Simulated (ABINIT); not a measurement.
# Beyond one shot: LiCl (Fm-3m)

Wanted: G0W0 and self-consistent gaps of LiCl (Fm-3m), with the cost of the cycles.

Calculated with ABINIT 10.8.3; LDA and many-body steps on it, plane waves.

The database entry behind the starting cell differs from later determinations by our own check (0.1 to 0.3 % short, probably kX units), so it need not match the best structure at ambient conditions.

**1. Set-up**

The structure is cubic, space group Fm-3m (No. 225). Conventional cell: a = 5.130 Å, b = 5.130 Å, c = 5.130 Å, α = 90.00°, β = 90.00°, γ = 90.00°. Li has 6 Cl at 2.56 Å nearest. Nearest to Cl lie 6 Li at 2.56 Å. Farther neighbours and most contacts between anions are not listed.

The cell and positions come from the Crystallography Open Database and are kept as given unless a step says otherwise.

**2. Empty states on the mesh, 4×4×4 mesh, 48 bands**

This step: ABINIT 10.8.3; DFT, LDA, plane waves, norm-conserving pseudopotentials.

The sums over transitions need many empty states on a uniform mesh; this step solves for them.

run.abi reads:

```
acell 3*1.0 Angstrom
rprim 
  0.000000000000 2.564770000000 2.564770000000
  2.564770000000 0.000000000000 2.564770000000
  2.564770000000 2.564770000000 0.000000000000
ntypat 2
znucl 3 17
natom 2
typat 1 2
xred 
  0.000000000000 0.000000000000 0.000000000000
  0.500000000000 0.500000000000 0.500000000000
pp_dirpath "pseudos"
pseudos "Li.upf, Cl.upf"
ecut 33
ngkpt 4 4 4
nshiftk 1
shiftk 0 0 0
kptopt 1
chksymbreak 0
iscf -2
irdden 1
istwfk *1
nband 48
nbdbuf 4
tolwfr 1e-09
nstep 60
prtvol 0
indata_prefix "in"
outdata_prefix "out"
tmpdata_prefix "tmp"
```

Started as:

```console
$ OMP_NUM_THREADS=1 mpirun -n 4 abinit run.abi > log
```

Numbers of over 12 decimals in the logs are rounded to 6 here.

Log:

```text
.Version 10.8.3 of ABINIT. v10.8.2 released Aug 2026.

 Symmetries : space group Fm -3 m (#225); Bravais cF (face-center cubic)
[... echo of the input left out ...]
== DATASET  1 ==================================================================
-   mpi_nproc: 4, omp_nthreads: 1 (-1 if OMP is not activated)

--- !DatasetInfo
iteration_state: {dtset: 1, }
dimensions: {natom: 2, nkpt: 8, mband: 48, nsppol: 1, nspinor: 1, nspden: 1, mpw: 2085, }
cutoff_energies: {ecut:  33.0, pawecutdg:  -1.0, }
[...]
1.67013    1.79402    1.79402    1.79402    2.02579    2.02579    2.02579    2.06867
   2.09653    2.09653    2.09653    2.13303    2.13303    2.13303    2.21099    2.21101
 prteigrs : prtvol=0 or 1, do not print more k-points.

== END DATASET(S) ==============================================================
================================================================================

 -outvars: echo values of variables after computation  --------
            nband          48
             nkpt           8
          spgroup         225
 [... the other variables as echoed above ...]

 Calculation completed.
```

The job ended after 4.8 s (4 MPI ranks of Intel Xeon Platinum 8488C (Sapphire Rapids), shared host; peak memory 0.28 GiB).

Numbers from this step:

```
gap                                                           : 5.989 eV
k of the valence top                                          : 0, 0, 0
k of the conduction bottom                                    : 0, 0, 0
least direct gap                                              : 5.989 eV
k points computed                                             : 8
lowest point of the top converged band, above the valence top : 56.9298 eV
```

On this mesh the gap is 5.989 eV.

The density comes from a self-consistent run that is not shown.

**3. Screening, 4×4×4 mesh, 44 bands, screening to 108.8 eV**

The RPA dielectric matrix is built and inverted for each q.

This step: RPA screening on LDA, plane waves, norm-conserving pseudopotentials.

run.abi: that of step 2 with these lines changed.

```diff
@@ -20,10 +20,11 @@
 chksymbreak 0
-iscf -2
-irdden 1
 istwfk *1
-nband 48
-nbdbuf 4
-tolwfr 1e-09
-nstep 60
-prtvol 0
+occopt 1
+irdwfk 1
+optdriver 3
+nband 44
+ecuteps 4
+inclvkb 2
+awtr 1
+symchi 1
 indata_prefix "in"
```

Log:

```text
.Version 10.8.3 of ABINIT. v10.8.2 released Aug 2026.

 Symmetries : space group Fm -3 m (#225); Bravais cF (face-center cubic)
[... echo of the input left out ...]
== DATASET  1 ==================================================================
-   mpi_nproc: 4, omp_nthreads: 1 (-1 if OMP is not activated)

--- !DatasetInfo
iteration_state: {dtset: 1, }
dimensions: {natom: 2, nkpt: 8, mband: 44, nsppol: 1, nspinor: 1, nspden: 1, mpw: 2085, }
cutoff_energies: {ecut:  33.0, pawecutdg:  -1.0, }
electrons: {nelect:   1.00000000E+01, charge:   0.00000000E+00, occopt:   1.00000000E+00, tsmear:   1.00000000E-02, }

 SCREENING: Calculation of the susceptibility and dielectric matrices

 Based on a program developped by R.W. Godby, V. Olevano, G. Onida, and L. Reining.
 Incorporated in ABINIT by V. Olevano, G.-M. Rignanese, and M. Torrent.
.Using double precision arithmetic ; gwpc =  8

[... cell and pseudopotentials left out ...]
--------------------------------------------------------------------------------

 ==== K-mesh for the wavefunctions ====
 Number of points in the irreducible wedge :     8
[... list of points left out ...]
 Together with 48 symmetry operations and time-reversal symmetry
 yields    64 points in the full Brillouin Zone.

 ==== Q-mesh for the screening function ====
 Number of points in the irreducible wedge :     8
[... list of points left out ...]
 Together with 48 symmetry operations and time-reversal symmetry
 yields    64 points in the full Brillouin Zone.

 setmesh: FFT mesh size selected  =    24x   24x   24
          total number of points  =        13824

 vcoul_init : cutoff-mode = AUXILIARY_FUNCTION
 q-points for optical limit:   1
     1)      0.000010    0.000020    0.000030

- screening: taking advantage of time-reversal symmetry
- Maximum band index for partially occupied states nbvw = 5
- Remaining bands to be divided among processors   nbcw = 39
- Number of bands treated by each node ~9

 Number of electrons calculated from density =   10.0000; Expected =   10.0000
 average of density, n =  0.043917
 r_s =    1.7583
 omega_plasma =   20.2148 [eV]

 calculating chi0 at frequencies [eV] :
  1    0.000000E+00    0.000000E+00
  2    0.000000E+00    2.021481E+01

--------------------------------------------------------------------------------
  q-point number  1        q = ( 0.000000, 0.000000, 0.000000) [r.l.u.]
--------------------------------------------------------------------------------
[... chi0 elements left out ...]
 For q-point:  0.000010 0.000020 0.000030
  dielectric constant =   3.0036
  dielectric constant without local fields =   3.5172

  Average fulfillment of the sum rule on Im[epsilon] for q-point    1 :     62.39  [%]
[... wings left out ...]
  q-point number  2        q = ( 0.250000, 0.000000, 0.000000) [r.l.u.]
--------------------------------------------------------------------------------
[... chi0 elements left out ...]
  Average fulfillment of the sum rule on Im[epsilon] for q-point    2 :     75.25  [%]

 [... 6 further q-points ...]
```

The job ended after 4 s (4 MPI ranks; peak memory 0.43 GiB; 15 s of CPU time).

Numbers from this step:

```yaml
eps_infinity_with_local_fields_on_this_mesh_along_the_program_s_q_direction: 3.004
the_same_without_local_fields: 3.517
plasma_frequency: 20.21 eV
plane_waves_in_the_screening_matrix: 89
```

Local fields lower ε∞ by 15 %. On a Γ-centred mesh this coarse the value itself is usually too large, while a short band sum pulls it down.

**4. G0W0**

The self-energy is evaluated for the states that the input lists, and the levels follow from it, in one-shot runs by the linearised quasiparticle equation.

This step: G0W0 on LDA, plane waves, norm-conserving pseudopotentials.

run.abi: that of step 3 with these lines changed.

```diff
@@ -23,8 +23,15 @@
 irdwfk 1
-optdriver 3
+optdriver 4
 nband 44
+gwcalctyp 0
+ecutsigx 33
+symsigma 1
+nkptgw 1
+kptgw 
+  0.0000000000 0.0000000000 0.0000000000
+bdgw 
+  3 9
 ecuteps 4
-inclvkb 2
-awtr 1
-symchi 1
+irdscr 1
+ppmodel 1
 indata_prefix "in"
```

Log:

```text
.Version 10.8.3 of ABINIT. v10.8.2 released Aug 2026.

 Symmetries : space group Fm -3 m (#225); Bravais cF (face-center cubic)
[... echo of the input left out ...]
== DATASET  1 ==================================================================
-   mpi_nproc: 4, omp_nthreads: 1 (-1 if OMP is not activated)

--- !DatasetInfo
iteration_state: {dtset: 1, }
dimensions: {natom: 2, nkpt: 8, mband: 44, nsppol: 1, nspinor: 1, nspden: 1, mpw: 2085, }
cutoff_energies: {ecut:  33.0, pawecutdg:  -1.0, }
electrons: {nelect:   1.00000000E+01, charge:   0.00000000E+00, occopt:   1.00000000E+00, tsmear:   1.00000000E-02, }

 SIGMA: Calculation of the GW corrections

 Based on a program developped by R.W. Godby, V. Olevano, G. Onida, and L. Reining.
 Incorporated in ABINIT by V. Olevano, G.-M. Rignanese, and M. Torrent.
.Using double precision arithmetic ; gwpc =  8

[... cell and pseudopotentials left out ...]
--------------------------------------------------------------------------------

 ==== K-mesh for the wavefunctions ====
 Number of points in the irreducible wedge :     8
[... list of points left out ...]
 Together with 48 symmetry operations and time-reversal symmetry
 yields    64 points in the full Brillouin Zone.

 ==== Q-mesh for screening function ====
 Number of points in the irreducible wedge :     8
[... list of points left out ...]
 Together with 48 symmetry operations and time-reversal symmetry
 yields    64 points in the full Brillouin Zone.

 vcoul_init : cutoff-mode = AUXILIARY_FUNCTION
 q-points for optical limit:   1
     1)      0.000010    0.000020    0.000030
 setmesh: FFT mesh size selected  =    36x   36x   36
          total number of points  =        46656

 Number of electrons calculated from density =   10.0000; Expected =   10.0000
 average of density, n =  0.043917
 r_s =    1.7583
 omega_plasma =   20.2148 [eV]

 === KS Band Gaps ===
  >>>> For spin  1
   Minimum direct gap =   5.9890 [eV], located at k-point      :   0.0000  0.0000  0.0000
   Fundamental gap    =   5.9890 [eV], Top of valence bands at :   0.0000  0.0000  0.0000
                                       Bottom of conduction at :   0.0000  0.0000  0.0000
 SIGMA fundamental parameters:
 PLASMON POLE MODEL  1
 number of plane-waves for SigmaX                 2085
 number of plane-waves for SigmaC and W             89
 number of plane-waves for wavefunctions          2085
 number of bands                                    44
 number of independent spin polarizations            1
 number of spinorial components                      1
 number of k-points in IBZ                           8
 number of q-points in IBZ                           8
 number of symmetry operations                      48
 number of k-points in BZ                           64
 number of q-points in BZ                           64
 number of frequencies for dSigma/dE                 9
 frequency step for dSigma/dE [eV]                0.25
 number of omega for Sigma on real axis              0
 max omega for Sigma on real axis  [eV]           0.00
 zcut for avoiding poles [eV]                     0.10

 EPSILON^-1 parameters (SCR file):
 dimension of the eps^-1 matrix on file             89
 dimension of the eps^-1 matrix used                89
 number of plane-waves for wavefunctions          2085
 number of bands                                    44
 number of q-points in IBZ                           8
 number of frequencies                               2
 number of real frequencies                          1
 number of imag frequencies                          1

 matrix elements of self-energy operator (all in [eV])

 Perturbative Calculation

--- !SelfEnergy_ee
iteration_state: {dtset: 1, }
kpoint     : [   0.000,    0.000,    0.000, ]
spin       : 1
KS_gap     :    5.989
QP_gap     :    8.815
Delta_QP_KS:    2.826
data: !SigmaeeData |
     Band     E0 <VxcDFT>   SigX SigC(E0)      Z dSigC/dE  Sig(E)    E-E0       E
        3   0.082 -14.528 -18.906   2.424   0.804  -0.244 -16.099  -1.570  -1.488
        4   0.082 -14.528 -18.906   2.424   0.804  -0.244 -16.099  -1.570  -1.488
        5   0.082 -14.528 -18.906   2.424   0.804  -0.244 -16.099  -1.570  -1.488
        6   6.071  -9.728  -4.830  -3.410   0.844  -0.185  -8.472   1.256   7.327
        7  11.664  -9.876  -4.327  -3.537   0.835  -0.198  -8.196   1.679  13.344
        8  11.664  -9.876  -4.327  -3.537   0.835  -0.198  -8.196   1.679  13.344
        9  11.664  -9.876  -4.327  -3.537   0.835  -0.198  -8.196   1.679  13.344

== END DATASET(S) ==============================================================
================================================================================

 -outvars: echo values of variables after computation  --------
           etotal      0.0000000000E+00
            nband          44
             nkpt           8
          spgroup         225
 [... the other variables as echoed above ...]

 Calculation completed.
```

Wall time 2.2 s (4 MPI ranks); peak memory 0.12 GiB; 7.9 s of CPU time.

This step gave:

| Item | Value |
| --- | --- |
| G0W0 gap on the points computed | 8.815 eV |
| starting gap on the mesh | 5.989 eV |
| k of the valence top | 0, 0, 0 |
| k of the conduction bottom | 0, 0, 0 |
| Z at the valence top | 0.804 |
| Z at the conduction bottom | 0.844 |
| least direct G0W0 gap on the computed points | 8.815 eV |

The gap on the mesh goes from 5.99 eV to 8.81 eV, a correction of +2.83 eV.

**5. QSGW, cycle 1**

This step: QSGW on LDA, plane waves, norm-conserving pseudopotentials.

run.abi: that of step 4 with these lines changed.

```diff
@@ -25,10 +25,24 @@
 nband 44
-gwcalctyp 0
+gwcalctyp 28
 ecutsigx 33
-symsigma 1
-nkptgw 1
+symsigma 0
+nkptgw 8
 kptgw 
   0.0000000000 0.0000000000 0.0000000000
+  0.2500000000 0.0000000000 0.0000000000
+  0.5000000000 0.0000000000 0.0000000000
+  0.2500000000 0.2500000000 0.0000000000
+  0.5000000000 0.2500000000 0.0000000000
+  -0.2500000000 0.2500000000 0.0000000000
+  0.5000000000 0.5000000000 0.0000000000
+  -0.2500000000 0.5000000000 0.2500000000
 bdgw 
-  3 9
+  1 27
+  1 27
+  1 27
+  1 27
+  1 27
+  1 27
+  1 27
+  1 27
 ecuteps 4
@@ -36,2 +50,3 @@
 ppmodel 1
+rhoqpmix 0.3
 indata_prefix "in"
```

Log:

```text
.Version 10.8.3 of ABINIT. v10.8.2 released Aug 2026.

 Symmetries : space group Fm -3 m (#225); Bravais cF (face-center cubic)
[... echo of the input left out ...]
== DATASET  1 ==================================================================
-   mpi_nproc: 4, omp_nthreads: 1 (-1 if OMP is not activated)

--- !DatasetInfo
iteration_state: {dtset: 1, }
dimensions: {natom: 2, nkpt: 8, mband: 44, nsppol: 1, nspinor: 1, nspden: 1, mpw: 2085, }
cutoff_energies: {ecut:  33.0, pawecutdg:  -1.0, }
electrons: {nelect:   1.00000000E+01, charge:   0.00000000E+00, occopt:   1.00000000E+00, tsmear:   1.00000000E-02, }

 SIGMA: Calculation of the GW corrections

 Based on a program developped by R.W. Godby, V. Olevano, G. Onida, and L. Reining.
 Incorporated in ABINIT by V. Olevano, G.-M. Rignanese, and M. Torrent.
.Using double precision arithmetic ; gwpc =  8

[... cell and pseudopotentials left out ...]
--------------------------------------------------------------------------------

 ==== K-mesh for the wavefunctions ====
 Number of points in the irreducible wedge :     8
[... list of points left out ...]
 Together with 48 symmetry operations and time-reversal symmetry
 yields    64 points in the full Brillouin Zone.

 ==== Q-mesh for screening function ====
 Number of points in the irreducible wedge :     8
[... list of points left out ...]
 Together with 48 symmetry operations and time-reversal symmetry
 yields    64 points in the full Brillouin Zone.

 vcoul_init : cutoff-mode = AUXILIARY_FUNCTION
 q-points for optical limit:   1
     1)      0.000010    0.000020    0.000030
 setmesh: FFT mesh size selected  =    36x   36x   36
          total number of points  =        46656

 Number of electrons calculated from density =   10.0000; Expected =   10.0000
[...]
QP_gap     :   12.541
Delta_QP_KS:    3.821
data: !SigmaeeData |
     Band     E_DFT   <VxcDFT>   E(N-1)  <Hhartree>   SigX  SigC[E(N-1)]    Z     dSigC/dE  Sig[E(N)]  DeltaE  E(N)_pert E(N)_diago
[...]
--- !SelfEnergy_ee
iteration_state: {dtset: 1, }
kpoint     : [  -0.250,    0.500,    0.250, ]
spin       : 1
KS_gap     :   10.358
QP_gap     :   14.289
Delta_QP_KS:    3.931
data: !SigmaeeData |
     Band     E_DFT   <VxcDFT>   E(N-1)  <Hhartree>   SigX  SigC[E(N-1)]    Z     dSigC/dE  Sig[E(N)]  DeltaE  E(N)_pert E(N)_diago
[...]
26    36.033    -7.971    36.033    44.004    -1.126    -3.886     1.000     0.000    -5.012     2.959    38.992    39.715
       27    37.018    -8.721    37.018    45.738    -1.486    -2.704     1.000     0.000    -4.190     4.531    41.548    41.575

 New Fermi energy :        1.017220E-01 Ha ,    2.767997E+00 eV
 New Exchange energy :    -4.339079E+00 Ha ,   -1.180723E+02 eV

 === QP Band Gaps ===
  >>>> For spin  1
   Minimum direct gap =   9.2998 [eV], located at k-point      :   0.0000  0.0000  0.0000
   Fundamental gap    =   9.2998 [eV], Top of valence bands at :   0.0000  0.0000  0.0000
                                       Bottom of conduction at :   0.0000  0.0000  0.0000

 writing QP data on file : out_QPS

 Convergence of QP corrections
 >>>>> For spin  1 <<<<<
.  kptgw no:  1; Maximum DeltaE = ( -10.407   0.008) for band index:  1
.  kptgw no:  2; Maximum DeltaE = ( -10.390   0.004) for band index:  1
.  kptgw no:  3; Maximum DeltaE = ( -10.414   0.016) for band index:  1
[...]
.  kptgw no:  7; Maximum DeltaE = ( -10.399   0.012) for band index:  1
.  kptgw no:  8; Maximum DeltaE = ( -10.402   0.026) for band index:  1

== END DATASET(S) ==============================================================
================================================================================

 -outvars: echo values of variables after computation  --------
           etotal      0.0000000000E+00
            nband          44
             nkpt           8
          spgroup         225
 [... the other variables as echoed above ...]

 Calculation completed.
```

Wall time 58 s (4 MPI ranks); peak memory 1.1 GiB.

Numbers from this step:

| Item | Value |
| --- | --- |
| quasiparticle gap on the mesh | 9.3 eV |
| gap of the density functional on the mesh | 5.989 eV |
| k of the valence top | 0, 0, 0 |
| k of the conduction bottom | 0, 0, 0 |
| Z at the valence top | 1 |
| Z at the conduction bottom | 1 |
| least direct quasiparticle gap on the computed points | 9.3 eV |

Against G0W0 in ABINIT (4×4×4 mesh, 44 bands, screening to 108.8 eV, Godby-Needs plasmon pole), the gap moves by +0.485 eV.

[end of part 1 of 3]

[Paths, hosts, dates, memory and timing lines, banners, echoed tables and standing remarks are left out of the program output.]

[Logs are printed without paths, hosts, clocks, repeated set-up lines and the standing remarks that a program may print on its own settings, such as how far it seeks lower states.]

[Runs of the session that timed out or met a known fault of the program may be left out.]

[Hosts, paths, dates, database ids (printed as entryN), source tags and the programs' standing remarks are cut or masked in the printed files.]

[G0W0 gaps are taken among the corrected bands and points alone; a level outside them can change the order at an edge.]

[Where the unnamed code stands beside ABINIT at settings called matched, ABINIT's density can come from a denser mesh and the files from another edition; pairs whose starting gaps differed by over 0.03 eV were left out, so agreement reads better than it is.]
